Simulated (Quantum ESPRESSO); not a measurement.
## How SiC (F-43m) screens a charge (Quantum ESPRESSO)

Aim: the relaxed cell of SiC (F-43m) and its electronic and static dielectric tensors, which screen a charged defect from its periodic copies.

Program: Quantum ESPRESSO 7.5. Level of theory: Quantum ESPRESSO plane-wave DFT, PBEsol, GBRV 1.5 PBEsol potentials. Results are calculated unless marked as measured.

**What experiment says.**

“Infrared properties of SiC particles” (1999, arxiv:astro-ph/9903031) quotes from earlier work for SiC, 3C (beta, cubic zinc blende) (literature average; scatter up to 0.2): ε∞ (high-frequency dielectric constant) 6.49 [average of published experimental values; polytype label garbled in the row, 3C inferred …].

## 1. Starting point

It takes space group F-43m (No. 216, cubic). Conventional cell: a = 4.360 Å, b = 4.360 Å, c = 4.360 Å, α = 90.00°, β = 90.00°, γ = 90.00°. Si has 4 C at 1.89 Å nearest. Nearest to C lie 4 Si at 1.89 Å. Farther neighbours are not listed.

## 2. Relaxing cell and atoms

Linear response needs a structure at rest, so cell and atoms are relaxed first, and a last SCF run takes the basis of the final cell.

Contents of pw.in:

```
&CONTROL
  calculation = 'vc-relax'
  prefix = 'pwscf'
  outdir = './tmp'
  pseudo_dir = './pseudo'
  tprnfor = .true.
  tstress = .true.
  disk_io = 'low'
  nstep = 70
  forc_conv_thr = 0.00019
  etot_conv_thr = 0.0001
/
&SYSTEM
  ibrav = 0
  nat = 2
  ntyp = 2
  ecutwfc = 40
  ecutrho = 324
  nbnd = 8
  occupations = 'fixed'
/
&ELECTRONS
  conv_thr = 2d-09
  electron_maxstep = 100
  mixing_beta = 0.5
/
&IONS
  ion_dynamics = 'bfgs'
/
&CELL
  press_conv_thr = 0.3
/
ATOMIC_SPECIES
Si    28.0850 si_pbesol_v1.uspp.F.UPF
C     12.0110 c_pbesol_v1.2.uspp.F.UPF
CELL_PARAMETERS angstrom
   0.0000000000    2.1800000000    2.1800000000
   2.1800000000    0.0000000000    2.1800000000
   2.1800000000    2.1800000000    0.0000000000
ATOMIC_POSITIONS crystal
Si     0.0000000000    0.0000000000    0.0000000000
C      0.2500000000    0.2500000000    0.2500000000
K_POINTS automatic
10 10 10 0 0 0
```

Launch:

```bash
OMP_NUM_THREADS=1 mpirun -n 8 pw.x -nk 8 -in pw.in > pw.out
```

Output:

```text
[shortened: banners, details of potentials and solvers, and blank lines are left out]
     Message from routine setup:
     using ibrav=0 with symmetry is DISCOURAGED, use correct ibrav instead
     K-points division:     npool     =       8
     G-vector sticks info
     bravais-lattice index     =            0
     lattice parameter (alat)  =       5.8260  a.u.
     unit-cell volume          =     139.8286 (a.u.)^3
     number of atoms/cell      =            2
     number of atomic types    =            2
     number of electrons       =         8.00
     number of Kohn-Sham states=            8
     kinetic-energy cutoff     =      40.0000  Ry
     charge density cutoff     =     324.0000  Ry
     scf convergence threshold =      2.0E-09
     mixing beta               =       0.5000
     number of iterations used =            8  plain     mixing
     energy convergence thresh.=      1.0E-04
     force convergence thresh. =      1.9E-04
     press convergence thresh. =      3.0E-01
     Exchange-correlation= SLA  PW   PSX  PSC
                           (   1   4  10   8   0   0   0)
     nstep                     =           70
     crystal axes: (cart. coord. in units of alat)
               a(1) = (   0.000000   0.707107   0.707107 )
               a(2) = (   0.707107   0.000000   0.707107 )
               a(3) = (   0.707107   0.707107   0.000000 )
     PseudoPot. # 1 for Si read from file:
     si_pbesol_v1.uspp.F.UPF
     Pseudo is Ultrasoft + core correction, Zval =  4.0
[...]
PseudoPot. # 2 for C  read from file:
     c_pbesol_v1.2.uspp.F.UPF
     Pseudo is Ultrasoft + core correction, Zval =  4.0
     atomic species   valence    mass     pseudopotential
     Si                4.00    28.08500     Si( 1.00)
     C                 4.00    12.01100     C ( 1.00)
     24 Sym. Ops. (no inversion) found
     site n.     atom                  positions (alat units)
         1        Si     tau(   1) = (   0.0000000   0.0000000   0.0000000  )
         2        C      tau(   2) = (   0.3535534   0.3535534   0.3535534  )
     number of k points=    47
                       cart. coord. in units 2pi/alat
        k(    1) = (   0.0000000   0.0000000   0.0000000), wk =   0.0020000
        k(    2) = (   0.0707107   0.0707107  -0.0707107), wk =   0.0160000
[...]
Dense  grid:    13803 G-vectors     FFT dimensions: (  36,  36,  36)
     Smooth grid:     4813 G-vectors     FFT dimensions: (  24,  24,  24)
     starting charge       7.9993, renormalised to       8.0000
     Self-consistent Calculation
     iteration #  1     ecut=    40.00 Ry     beta= 0.50
     total energy              =     -20.96981960 Ry
     estimated scf accuracy    <       0.42588538 Ry
     iteration #  2     ecut=    40.00 Ry     beta= 0.50
[...]
total energy              =     -21.07366317 Ry
     estimated scf accuracy    <       0.00000001 Ry
     iteration #  8     ecut=    40.00 Ry     beta= 0.50
[...]
k = 0.0000 0.0000 0.0000 (   609 PWs)   bands (ev):
    -6.0255   9.3849   9.3849   9.3849  15.5571  16.6121  16.6121  16.6121
          k = 0.0707 0.0707-0.0707 (   585 PWs)   bands (ev):
    -5.8297   8.3703   9.2499   9.2499  15.8091  16.8563  16.8563  16.8915
     [... the bands of further k-points are left out ...]
     highest occupied, lowest unoccupied level (ev):     9.3849   10.6306
!    total energy              =     -21.07366317 Ry
     estimated scf accuracy    <          1.3E-10 Ry
[...]
convergence has been achieved in   8 iterations
     Forces acting on atoms (cartesian axes, Ry/au):
     atom    1 type  1   force =    -0.00000000    0.00000000    0.00000000
     atom    2 type  2   force =     0.00000000   -0.00000000   -0.00000000
     Total force =     0.000000     Total SCF correction =     0.000000
          total   stress  (Ry/bohr**3)                   (kbar)     P=       -5.92
  -0.00004027   0.00000000  -0.00000000           -5.92        0.00       -0.00
   0.00000000  -0.00004027   0.00000000            0.00       -5.92        0.00
[...]
number of scf cycles    =   1
     number of bfgs steps    =   0
     enthalpy           new  =     -21.0736631687 Ry
     new trust radius        =       0.0023811988 bohr
[...]
new unit-cell volume =    139.40668 a.u.^3 (    20.65794 Ang^3 )
[...]
CELL_PARAMETERS (angstrom)
   0.000000000   2.177805053   2.177805053
   2.177805053   0.000000000   2.177805053
[...]
ATOMIC_POSITIONS (crystal)
Si               0.0000000000       -0.0000000000       -0.0000000000
C                0.2500000000        0.2500000000        0.2500000000
[...]
Self-consistent Calculation
[...]
k = 0.0000 0.0000 0.0000 (   609 PWs)   bands (ev):
[...]
k = 0.0708 0.0708-0.0708 (   585 PWs)   bands (ev):
[...]
[... the bands of further k-points are left out ...]
     highest occupied, lowest unoccupied level (ev):     9.4184   10.6618
!    total energy              =     -21.07367072 Ry
[...]
convergence has been achieved in   4 iterations
     Forces acting on atoms (cartesian axes, Ry/au):
[...]
Total force =     0.000000     Total SCF correction =     0.000000
          total   stress  (Ry/bohr**3)                   (kbar)     P=       -0.01
[...]
bfgs converged in   3 scf cycles and   2 bfgs steps
[...]
End of BFGS Geometry Optimization
     Final enthalpy           =     -21.0736707164 Ry
[...]
new unit-cell volume =    139.45500 a.u.^3 (    20.66510 Ang^3 )
[...]
CELL_PARAMETERS (angstrom)
[...]
ATOMIC_POSITIONS (crystal)
[...]
Self-consistent Calculation
[...]
End of self-consistent calculation
          k = 0.0000 0.0000 0.0000 (   609 PWs)   bands (ev):
    -6.0131   9.4184   9.4184   9.4184  15.6217  16.6640  16.6640  16.6640
          k = 0.0708 0.0708-0.0708 (   585 PWs)   bands (ev):
    -5.8168   8.4035   9.2834   9.2834  15.8696  16.9086  16.9086  16.9472
     [... the bands of further k-points are left out ...]
     highest occupied, lowest unoccupied level (ev):     9.4184   10.6618
!    total energy              =     -21.07366643 Ry
[...]
The total energy is the sum of the following terms:
     one-electron contribution =       5.62288948 Ry
     hartree contribution      =       2.29377226 Ry
     xc contribution           =      -8.05004022 Ry
     ewald contribution        =     -20.94028795 Ry
     convergence has been achieved in  11 iterations
     Forces acting on atoms (cartesian axes, Ry/au):
     atom    1 type  1   force =    -0.00000000    0.00000000    0.00000000
     atom    2 type  2   force =    -0.00000000   -0.00000000    0.00000000
     Total force =     0.000000     Total SCF correction =     0.000000
          total   stress  (Ry/bohr**3)                   (kbar)     P=       -0.01
  -0.00000007  -0.00000000  -0.00000000           -0.01       -0.00       -0.00
  -0.00000000  -0.00000007  -0.00000000           -0.00       -0.01       -0.00
[...]
JOB DONE.
```

Run time: 3.6 s. Hardware: 8 MPI ranks of Arm Neoverse V2, shared host; peak memory 0.47 GiB.

The volume goes from 20.72 to 20.67 Å³, a change of -0.3 %.

## 3. Response to a field and to displacements

After an SCF run on the relaxed cell, ph.x solves the response to a uniform field (electronic tensor, Born charges) and to each displacement at the zone centre; dynmat.x imposes the sum rule and adds the polar modes' share, which gives the static tensor.

Contents of pw.in:

```
&CONTROL
  calculation = 'scf'
  prefix = 'pwscf'
  outdir = './tmp'
  pseudo_dir = './pseudo'
  tprnfor = .true.
  disk_io = 'low'
/
&SYSTEM
  ibrav = 0
  nat = 2
  ntyp = 2
  ecutwfc = 40
  ecutrho = 324
  nbnd = 8
  occupations = 'fixed'
/
&ELECTRONS
  conv_thr = 2d-09
  electron_maxstep = 100
  mixing_beta = 0.5
/
ATOMIC_SPECIES
Si    28.0850 si_pbesol_v1.uspp.F.UPF
C     12.0110 c_pbesol_v1.2.uspp.F.UPF
CELL_PARAMETERS angstrom
   0.0000000000    2.1780565582    2.1780565582
   2.1780565582    0.0000000000    2.1780565582
   2.1780565582    2.1780565582    0.0000000000
ATOMIC_POSITIONS crystal
Si     0.0000000000    0.0000000000    0.0000000000
C      0.2500000000    0.2500000000    0.2500000000
K_POINTS automatic
10 10 10 0 0 0
```

Contents of ph.in:

```
dielectric tensors
&INPUTPH
  prefix = 'pwscf'
  outdir = './tmp'
  tr2_ph = 1d-15
  epsil = .true.
  trans = .true.
  fildyn = 'dyn'
  alpha_mix(1) = 0.5
/
0.0 0.0 0.0
```

Contents of dynmat.in:

```
&INPUT
  fildyn = 'dyn'
  asr = 'crystal'
  lperm = .true.
/
```

Launch:

```bash
OMP_NUM_THREADS=1 mpirun -n 8 pw.x -nk 8 -in pw.in > pw.out
OMP_NUM_THREADS=1 mpirun -n 8 ph.x -nk 8 -in ph.in > ph.out
OMP_NUM_THREADS=1 dynmat.x -in dynmat.in > dynmat.out
```

Output:

```text
[shortened: banners, details of potentials and solvers, and blank lines are left out]
[banner, memory and clock lines left out]
     ./tmp/pwscf.save/
     IMPORTANT: XC functional enforced from input :
     Exchange-correlation= PBESOL
                           (   1   4  10   8   0   0   0)
     Any further DFT definition will be discarded
     Please, verify this is what you really want
     G-vector sticks info
     Number and degeneracy of irreps per q-point
       N         xq(1)         xq(2)         xq(3)   N irreps
       1   0.000000000   0.000000000   0.000000000       2
        3   3
     Calculation of q =    0.0000000   0.0000000   0.0000000
     dielectric tensors
     bravais-lattice index     =            0
     lattice parameter (alat)  =       5.8208  a.u.
     unit-cell volume          =     139.4550 (a.u.)^3
     number of atoms/cell      =            2
     number of atomic types    =            2
     kinetic-energy cut-off    =      40.0000  Ry
     charge density cut-off    =     324.0000  Ry
     convergence threshold     =      1.0E-15
     beta                      =       0.5000
     number of iterations used =            4
     Exchange-correlation= PBESOL
                           (   1   4  10   8   0   0   0)
     crystal axes: (cart. coord. in units of alat)
               a(1) = (  0.0000  0.7071  0.7071 )
               a(2) = (  0.7071  0.0000  0.7071 )
               a(3) = (  0.7071  0.7071  0.0000 )
     Atoms inside the unit cell:
     site n.  atom      mass           positions (alat units)
        1  Si     28.0850   tau(    1) = (    0.00000    0.00000    0.00000  )
        2  C      12.0110   tau(    2) = (    0.35355    0.35355    0.35355  )
     Computing dynamical matrix for
                    q = (   0.0000000   0.0000000   0.0000000 )
     25 Sym.Ops. (with q -> -q+G )
     G cutoff =  278.0682  (  13803 G-vectors)     FFT grid: ( 36, 36, 36)
     G cutoff =  137.3176  (   4693 G-vectors)  smooth grid: ( 24, 24, 24)
     number of k points=    47
                       cart. coord. in units 2pi/alat
        k(    1) = (   0.0000000   0.0000000   0.0000000), wk =   0.0020000
        k(    2) = (   0.0707107   0.0707107  -0.0707107), wk =   0.0160000
[...]
PseudoPot. # 1 for Si read from file:
     si_pbesol_v1.uspp.F.UPF
     Pseudo is Ultrasoft + core correction, Zval =  4.0
[...]
PseudoPot. # 2 for C  read from file:
     c_pbesol_v1.2.uspp.F.UPF
     Pseudo is Ultrasoft + core correction, Zval =  4.0
     Mode symmetry, T_d (-43m)  point group:
     Electric field:
     Dielectric constant
     Born effective charges as d Force / d E
     Atomic displacements:
     There are    2 irreducible representations
     Representation     1      3 modes -  To be done
     Representation     2      3 modes -  To be done
     Alpha used in Ewald sum =   2.8000
     Electric Fields Calculation
      thresh= 1.000E-02 alpha_mix =  0.500 |ddv_scf|^2 =  7.665E-08
      thresh= 2.768E-05 alpha_mix =  0.500 |ddv_scf|^2 =  5.914E-09
      thresh= 7.690E-06 alpha_mix =  0.500 |ddv_scf|^2 =  1.878E-10
      thresh= 1.370E-06 alpha_mix =  0.500 |ddv_scf|^2 =  1.693E-12
      thresh= 1.301E-07 alpha_mix =  0.500 |ddv_scf|^2 =  3.838E-14
      thresh= 1.959E-08 alpha_mix =  0.500 |ddv_scf|^2 =  2.661E-15
      thresh= 5.159E-09 alpha_mix =  0.500 |ddv_scf|^2 =  3.941E-17
     End of electric fields calculation
          Dielectric constant in cartesian axis
          (       7.082793188      -0.000000000      -0.000000000 )
          (      -0.000000000       7.082793188       0.000000000 )
          (       0.000000000       0.000000000       7.082793188 )
          Effective charges (d Force / dE) in cartesian axis without acoustic sum rule applied (asr)
           atom    1  Si    Mean Z*:        2.71722
      Ex  (        2.71722        0.00000        0.00000 )
      Ey  (        0.00000        2.71722        0.00000 )
      Ez  (        0.00000        0.00000        2.71722 )
           atom    2  C     Mean Z*:       -2.72747
      Ex  (       -2.72747        0.00000        0.00000 )
      Ey  (        0.00000       -2.72747        0.00000 )
      Ez  (        0.00000       -0.00000       -2.72747 )
          Effective charges Sum: Mean:       -0.01026
             -0.01026        0.00000        0.00000
              0.00000       -0.01026       -0.00000
[...]
Effective charges (d Force / dE) in cartesian axis with asr applied:
           atom    1  Si    Mean Z*:        2.72235
      E*x (        2.72235        0.00000       -0.00000 )
      E*y (        0.00000        2.72235       -0.00000 )
      E*z (       -0.00000        0.00000        2.72235 )
           atom    2  C     Mean Z*:       -2.72235
      E*x (       -2.72235       -0.00000        0.00000 )
      E*y (       -0.00000       -2.72235        0.00000 )
      E*z (        0.00000       -0.00000       -2.72235 )
     Representation #   1 modes #   1   2   3
     Self-consistent Calculation
[...]
Self-consistent Calculation
      thresh= 1.000E-02 alpha_mix =  0.500 |ddv_scf|^2 =  1.260E-08
      thresh= 1.122E-05 alpha_mix =  0.500 |ddv_scf|^2 =  2.732E-09
      thresh= 5.227E-06 alpha_mix =  0.500 |ddv_scf|^2 =  4.155E-11
      thresh= 6.446E-07 alpha_mix =  0.500 |ddv_scf|^2 =  4.653E-13
      thresh= 6.822E-08 alpha_mix =  0.500 |ddv_scf|^2 =  1.463E-14
      thresh= 1.210E-08 alpha_mix =  0.500 |ddv_scf|^2 =  7.927E-16
     End of self-consistent calculation
     Convergence has been achieved
     Number of q in the star =    1
     List of q in the star:
          1   0.000000000   0.000000000   0.000000000
          Dielectric constant in cartesian axis
          (       7.082793188      -0.000000000      -0.000000000 )
          (      -0.000000000       7.082793188       0.000000000 )
          (       0.000000000       0.000000000       7.082793188 )
          Effective charges (d Force / dE) in cartesian axis without acoustic sum rule applied (asr)
           atom    1  Si    Mean Z*:        2.71722
      Ex  (        2.71722        0.00000        0.00000 )
      Ey  (        0.00000        2.71722        0.00000 )
      Ez  (        0.00000        0.00000        2.71722 )
           atom    2  C     Mean Z*:       -2.72747
      Ex  (       -2.72747        0.00000        0.00000 )
      Ey  (        0.00000       -2.72747        0.00000 )
      Ez  (        0.00000       -0.00000       -2.72747 )
          Effective charges Sum: Mean:       -0.01026
             -0.01026        0.00000        0.00000
              0.00000       -0.01026       -0.00000
[...]
Effective charges (d Force / dE) in cartesian axis with asr applied:
           atom    1  Si    Mean Z*:        2.72235
      E*x (        2.72235        0.00000       -0.00000 )
      E*y (        0.00000        2.72235       -0.00000 )
      E*z (       -0.00000        0.00000        2.72235 )
           atom    2  C     Mean Z*:       -2.72235
      E*x (       -2.72235       -0.00000        0.00000 )
      E*y (       -0.00000       -2.72235        0.00000 )
      E*z (        0.00000       -0.00000       -2.72235 )
     Diagonalizing the dynamical matrix
     q = (    0.000000000   0.000000000   0.000000000 )
 **************************************************************************
     freq (    1) =      -0.375905 [THz] =     -12.538831 [cm-1]
     freq (    2) =      -0.375905 [THz] =     -12.538831 [cm-1]
     freq (    3) =      -0.375905 [THz] =     -12.538831 [cm-1]
     freq (    4) =      23.656202 [THz] =     789.085965 [cm-1]
     freq (    5) =      23.656202 [THz] =     789.085965 [cm-1]
     freq (    6) =      23.656202 [THz] =     789.085965 [cm-1]
 **************************************************************************
     Mode symmetry, T_d (-43m)  point group:
     freq (   1-   3) =        -12.5  [cm-1]   --> T_2  G_15 P_4   I+R
     freq (   4-   6) =        789.1  [cm-1]   --> T_2  G_15 P_4   I+R
     INITIALIZATION:
     DIELECTRIC CONSTANT AND EFFECTIVE CHARGES:
     DYNAMICAL MATRIX:
      Additional routines
```

Elapsed: 13 s, on 8 MPI ranks; peak memory 0.53 GiB; 99 s of CPU time.

dynmat.x ends with

```
# mode   [cm-1]    [THz]      IR
    1     -0.00   -0.0000    0.0000
    2     -0.00   -0.0000    0.0000
    3      0.00    0.0000    0.0000
    4    789.08   23.6561   20.3237
    5    789.08   23.6561   20.3237
    6    789.08   23.6561   20.3237

Electronic dielectric permittivity tensor (relative, adimensional)
         7.082793   -0.000000    0.000000
        -0.000000    7.082793    0.000000
        -0.000000    0.000000    7.082793

 ... with zone-center polar mode contributions
        10.451582   -0.000000    0.000000
        -0.000000   10.451582   -0.000000
         0.000000   -0.000000   10.451582
```

Electronic dielectric tensor:

```
7.08 0.00 0.00
0.00 7.08 0.00
0.00 0.00 7.08
```

Static dielectric tensor:

```
10.45  0.00  0.00
 0.00 10.45  0.00
 0.00  0.00 10.45
```

Optical modes at the zone centre without the long-range field (cm⁻¹): 789, 789, 789.

## 4. What came out

```yaml
electronic_dielectric_constant_mean: 7.08
static_dielectric_constant_mean: 10.45
lowest_optical_mode: 789 cm⁻¹
highest_optical_mode_without_the_long_range_field: 789 cm⁻¹
```

What this shows: The electrons alone screen by 7.08 on average and the ions raise this to 10.45, so the ions give 32 % of the static constant. All optical modes are real, so the cell is stable against zone-centre distortions; other wavevectors weren't tested. Before the sum rule the lowest modes stood at -13 cm⁻¹, a measure of the numerical error of soft modes. A semilocal functional tends to give too large an electronic constant, the mesh wasn't converged for it, and all is harmonic and at 0 K.

Calculation against experiment:

| quantity | measured | PBEsol GBRV, Quantum ESPRESSO |
| --- | --- | --- |
| ε∞ (mean of the tensor) | 6.49 | 7.08 (+9.1 %) |

Measured values from arxiv:astro-ph/9903031 (1999).

How well it matches: The ε∞ is off by +9.1 %: fair agreement. The grades are ours: good and fair within 7 and 18 % for the ε∞.

[Logs are printed without paths, hosts, clocks, repeated set-up lines and the standing remarks that a program may print on its own settings, such as how far it seeks lower states.]

[Hosts, paths, dates, database ids (printed as entryN), source tags and the programs' standing remarks are cut or masked in the printed files.]
